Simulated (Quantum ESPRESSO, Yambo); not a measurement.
An input for Yambo 5.3.0 (WO3 (Pm-3m)):

```
HF_and_locXC
gw0
dyson
ppa
em1d
rim_cut
RandQpts= 1000000
RandGvec= 1 RL
EXXRLvcs= 72 Ry
VXCRLvcs= 288 Ry
Chimod= "HARTREE"
% BndsRnXp
 1 | 97 |
%
NGsBlkXp= 9 Ry
% LongDrXp
 1 | 1 | 1 |
%
% GbndRnge
 1 | 97 |
%
DysSolver= "n"
ExtendOut
PPAPntXp= 27.21138 eV
% QPkrange
 1 | 10 | 8 | 22 |
%
GfnQPdb= "E < ./gw8_fix/ndb.QP"
XfnQPdb= "E < ./gw8_fix/ndb.QP"
```

```sh
OMP_NUM_THREADS=1 mpirun -n 4 yambo -F gw9.in -J gw9 -C gw9 > gw9.log
```

The stored states that it reads are on a 4×4×4 mesh. It takes space group Pm-3m (No. 221, cubic). The conventional cell has a = 3.806 Å, b = 3.806 Å, c = 3.806 Å, α = 90.00°, β = 90.00°, γ = 90.00°. W has 6 O at 1.90 Å nearest. O has 2 W at 1.90 Å nearest. Farther neighbours and most contacts between anions are not listed.

Estimate wall time and host memory on 4 MPI ranks of Arm Neoverse V1, shared host.

It took 6.6 min; on shared hardware allow 3.3 min to 13 min. Peak host memory was 1.7 GiB.

The screening grows as filled bands × empty bands × pairs of k points, times the square of the screening basis for the matrix.

[Paths, hosts, dates, memory and timing lines, banners, echoed tables and standing remarks are left out of the program output.]

[Logs are printed without paths, hosts, clocks, repeated set-up lines and the standing remarks that a program may print on its own settings, such as how far it seeks lower states.]

[Runs of the session that timed out or met a known fault of the program may be left out.]

[Hosts, paths, dates, database ids (printed as entryN), source tags and the programs' standing remarks are cut or masked in the printed files.]

[This study's Quantum ESPRESSO runs used version 7.5.]
